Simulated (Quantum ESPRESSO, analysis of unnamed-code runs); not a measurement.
# Vibrations at O_P in AlP (F-43m) from displaced atoms (Quantum ESPRESSO), part 2 of 2

Aim: the highest vibrational modes at O_P in AlP (F-43m), charge 0, from forces under small displacements. Model: a cell of 32 host atoms with 1 P taken out and 1 O put in.

Quantum ESPRESSO 7.5; Quantum ESPRESSO plane-wave DFT, PBE, GBRV 1.5 PBE potentials; relaxation and finite-displacement force constants of a defect supercell.

So far: Set-up; Relaxation.

## 2. Relaxation (continued)

Level of this step: Quantum ESPRESSO plane-wave DFT, PBE, GBRV 1.5 PBE potentials; relaxation of all atoms of a defect supercell at fixed charge in a uniform background (Quantum ESPRESSO).

The steps of the relaxation (22 of 54):

| step | energy less that of the first step (eV) |
| --- | --- |
| 0 | 0.0000 |
| 3 | -0.8917 |
| 5 | -1.1168 |
| 8 | -1.2143 |
| 10 | -1.2202 |
| 13 | -1.2246 |
| 15 | -1.2262 |
| 18 | -1.2278 |
| 20 | -1.2293 |
| 23 | -1.2360 |
| 25 | -1.2398 |
| 28 | -1.2437 |
| 30 | -1.2513 |
| 33 | -1.2788 |
| 35 | -1.3157 |
| 38 | -1.3554 |
| 40 | -1.3876 |
| 43 | -1.4064 |
| 45 | -1.4120 |
| 48 | -1.4153 |
| 50 | -1.4158 |
| 53 | -1.4160 |

The atoms that moved most (Å):

| atom | dx | dy | dz | length |
| --- | --- | --- | --- | --- |
| O23 | 0.241 | 0.235 | 0.404 | 0.526 |
| Al7 | 0.388 | -0.033 | -0.005 | 0.390 |
| Al12 | -0.078 | -0.207 | 0.301 | 0.374 |
| Al6 | -0.246 | -0.083 | -0.169 | 0.310 |
| Al3 | -0.143 | 0.158 | -0.105 | 0.237 |
| P18 | 0.089 | 0.018 | -0.099 | 0.134 |
| P27 | 0.079 | -0.099 | 0.008 | 0.127 |
| P30 | 0.015 | 0.066 | -0.101 | 0.122 |

Final coordinates:

```xyz
32
Lattice="-5.5057 5.5057 -5.5057 5.5057 5.5057 5.5057 5.5057 -5.5057 -5.5057" Properties=species:S:1:pos:R:3 pbc="T T T"
Al   -0.0143   -0.0146    0.0326
Al    5.5453   -2.7538   -2.7839
Al    5.3677    0.2586   -0.1414
Al    5.4848    2.7444    2.7350
Al    2.7406   -2.7604   -5.5317
Al    2.5592   -0.1835   -2.9563
Al    2.9987    2.6236   -0.1427
Al    2.7216    5.4894    2.7185
Al   -0.0230   -0.0014   -5.5334
Al   -0.0135    2.8026   -2.7853
Al    0.0416    5.4900   -0.0210
Al    5.3669    2.6253   -2.5122
Al   -2.7797    2.7524   -5.4744
Al   -2.7812    5.4881   -2.7901
Al    2.7262    2.8028   -5.5264
Al    2.7247    5.4859   -2.7890
P     1.3437   -1.3953   -1.3629
P     1.4478    1.3952    1.2864
P     6.7959   -1.2908   -1.3733
P     6.8565    1.3840    1.3455
P    -1.3793    1.3650   -1.4058
P     4.1527   -1.3974   -4.1691
O     4.4380    1.6974   -1.0717
P     4.1225    4.1141    1.3449
P     1.3496   -1.3911   -6.8941
P     1.3430    1.4087   -4.1695
P     1.4514    4.0532   -1.3752
P     1.2913    6.9025    1.4419
P    -1.4013    1.3865   -6.9133
P    -1.3685    4.2126   -4.2210
P    -1.3997    6.8690   -1.3848
P     4.1373    4.0539   -4.0645
```

First to last step the energy falls by 1.416 eV; the largest move, 0.53 Å, is that of O23.

## 3. Displaced atoms

Forces at +u and −u give one row of force constants by a central difference; the threshold is tighter, since small differences of forces are read.

4 atoms, the light atom and those nearest to it (Al3, Al7, Al12 and O23) are moved by ±0.015 Å along x, y and z, one at a time: 24 runs. The first:

pw.in reads:

```
&CONTROL
  calculation = 'scf'
  prefix = 'pwscf'
  outdir = './tmp'
  pseudo_dir = './pseudo'
  tprnfor = .true.
  disk_io = 'low'
/
&SYSTEM
  ibrav = 0
  nat = 32
  ntyp = 3
  ecutwfc = 45
  ecutrho = 360
  nbnd = 73
  occupations = 'smearing'
  smearing = 'fd'
  degauss = 0.00073499
  nspin = 2
  starting_magnetization(1) = 0.1667
  starting_magnetization(2) = 0.1
  starting_magnetization(3) = 0.0833
  tot_magnetization = 1
  nosym = .true.
/
&ELECTRONS
  conv_thr = 6d-10
  electron_maxstep = 100
  mixing_beta = 0.3
  startingpot = 'file'
  startingwfc = 'file'
/
ATOMIC_SPECIES
Al    26.9815 al_pbe_v1.uspp.F.UPF
P     30.9738 p_pbe_v1.5.uspp.F.UPF
O     15.9990 o_pbe_v1.2.uspp.F.UPF
CELL_PARAMETERS angstrom
  -5.5057480874    5.5057480874   -5.5057480874
   5.5057480874    5.5057480874    5.5057480874
   5.5057480874   -5.5057480874   -5.5057480874
ATOMIC_POSITIONS crystal
Al    -0.0042853145   -0.0026255211   -0.0042596426
Al     0.0027304667    0.2535043284    0.7564020788
Al     0.0363310476    0.5123162080    0.5016713149
[... 2 atom lines left out ...]
Al     0.2518100200    0.2157429572    0.5008854940
Al     0.2512210781    0.5105908973    0.2852834200
[... 4 atom lines left out ...]
Al     0.4665618365    0.7258039376    0.7155340786
[... 10 atom lines left out ...]
O      0.2514766106    0.5571850558    0.5003663870
[... 6 atom lines left out ...]
P      0.7658943027    0.2582904410    0.2590502927
[... 1 atom line left out ...]
P      0.7372656132    0.7438722644    0.7448358155
K_POINTS gamma
```

Launch:

```sh
> OMP_NUM_THREADS=1 mpirun -n 4 pw.x -in pw.in > pw.out
```

Log:

```text
[shortened: banners, details of potentials and solvers, and blank lines are left out]
[banner, memory and clock lines left out]
     gamma-point specific algorithms are used
     bravais-lattice index     =            0
     lattice parameter (alat)  =      18.0209  a.u.
     unit-cell volume          =    4505.1121 (a.u.)^3
     number of atoms/cell      =           32
     number of atomic types    =            3
     number of electrons       =       129.00 (up:  65.00, down:  64.00)
     number of Kohn-Sham states=           73
     kinetic-energy cutoff     =      45.0000  Ry
     charge density cutoff     =     360.0000  Ry
     scf convergence threshold =      6.0E-10
     mixing beta               =       0.3000
     number of iterations used =            8  plain     mixing
     Exchange-correlation= SLA  PW   PBE  PBE
                           (   1   4   3   4   0   0   0)
     crystal axes: (cart. coord. in units of alat)
[...]
total energy              =    -373.65350102 Ry
     estimated scf accuracy    <       0.00091398 Ry
     total magnetization       =     1.00 Bohr mag/cell
[...]
iteration # 10     ecut=    45.00 Ry     beta= 0.30
[...]
k = 0.0000 0.0000 0.0000 ( 11440 PWs)   bands (ev):
   -14.0857  -6.5854  -5.2921  -5.2893  -5.2699  -5.1787  -5.1697  -5.1638
[...]
k = 0.0000 0.0000 0.0000 ( 11440 PWs)   bands (ev):
   -14.0362  -6.5663  -5.2810  -5.2782  -5.2478  -5.1692  -5.1565  -5.1502
[...]
the spin up/dw Fermi energies are     5.7988    5.4482 ev
!    total energy              =    -373.65363949 Ry
     estimated scf accuracy    <          2.4E-10 Ry
[...]
total magnetization       =     1.00 Bohr mag/cell
     absolute magnetization    =     1.18 Bohr mag/cell
     convergence has been achieved in  10 iterations
     Forces acting on atoms (cartesian axes, Ry/au):
     atom    1 type  1   force =     0.00006667    0.00015309    0.00014604
[...]
Total force =     0.006329     Total SCF correction =     0.000028
```

Force on O23 when it is itself moved (eV/Å):

| move | Fx | Fy | Fz |
| --- | --- | --- | --- |
| −x | 0.1019 | -0.0326 | -0.0255 |
| +x | -0.0946 | 0.0126 | 0.0197 |
| −y | -0.0212 | 0.0900 | -0.0248 |
| +y | 0.0241 | -0.1056 | 0.0191 |
| −z | -0.0211 | -0.0320 | 0.0971 |
| +z | 0.0240 | 0.0120 | -0.0984 |

## 4. The modes

The force constants among the moved atoms are symmetrised, corrected on the diagonal by the sum over all atoms, weighted by the masses and diagonalised.

Frequencies (cm⁻¹): 201, 201, 217, 290, 300, 300, 308, 308, 334, 364, 409, 411.

The highest, neighbours within 1.3 cm⁻¹ together:

| mode (cm⁻¹) | modes | mostly on | share |
| --- | --- | --- | --- |
| 411 | 1 | O23 | 0.75 |
| 409 | 1 | O23 | 0.74 |
| 364 | 1 | 3 Al atoms | 1.00 |
| 334 | 1 | 3 Al atoms | 0.80 |
| 308 | 2 | 3 Al atoms | 1.00 |
| 300 | 2 | 3 Al atoms | 0.99 |
| 290 | 1 | 3 Al atoms | 1.00 |
| 217 | 1 | O23 | 0.80 |

With one mass changed (modes that lie mostly on that atom and can be followed):

| atom | new mass (u) | mode (cm⁻¹) | with the new mass (cm⁻¹) | old over new |
| --- | --- | --- | --- | --- |
| O23 | 17.999 | 411 | 394 | 1.044 |
| O23 | 17.999 | 409 | 392 | 1.043 |
| O23 | 17.999 | 217 | 207 | 1.049 |

## 5. Outcome

```
atoms displaced      : 4
highest modes        : 411, 409, 364, 334 cm⁻¹
highest mode lies on : O23, share 0.75
```

**Reading.** The highest mode lies at 411 cm⁻¹, with a share of 0.75 on O23. In the relaxed cell the nearest neighbours of O23 are Al7 at 1.95 Å, Al12 at 1.95 Å and Al3 at 1.95 Å. A mass of 18.00 u on O23 moves the 411 cm⁻¹ mode to 394 cm⁻¹, a ratio of 1.044 against 1.061 for the atom alone on a fixed wall. The host's spectrum isn't part of this session; modes inside it are discrete here only because the other atoms are held. Limits: harmonic modes at zero temperature, one cell at the zone centre, and PBE's own bond lengths, which move frequencies by a few per cent; hydrogen in a bridge or a short hydrogen bond is strongly anharmonic, and modes on the outer displaced atoms depend on the cut.

[Logs are printed without paths, hosts, clocks, repeated set-up lines and the standing remarks that a program may print on its own settings, such as how far it seeks lower states.]

[Hosts, paths, dates, database ids (printed as entryN), source tags and the programs' standing remarks are cut or masked in the printed files.]
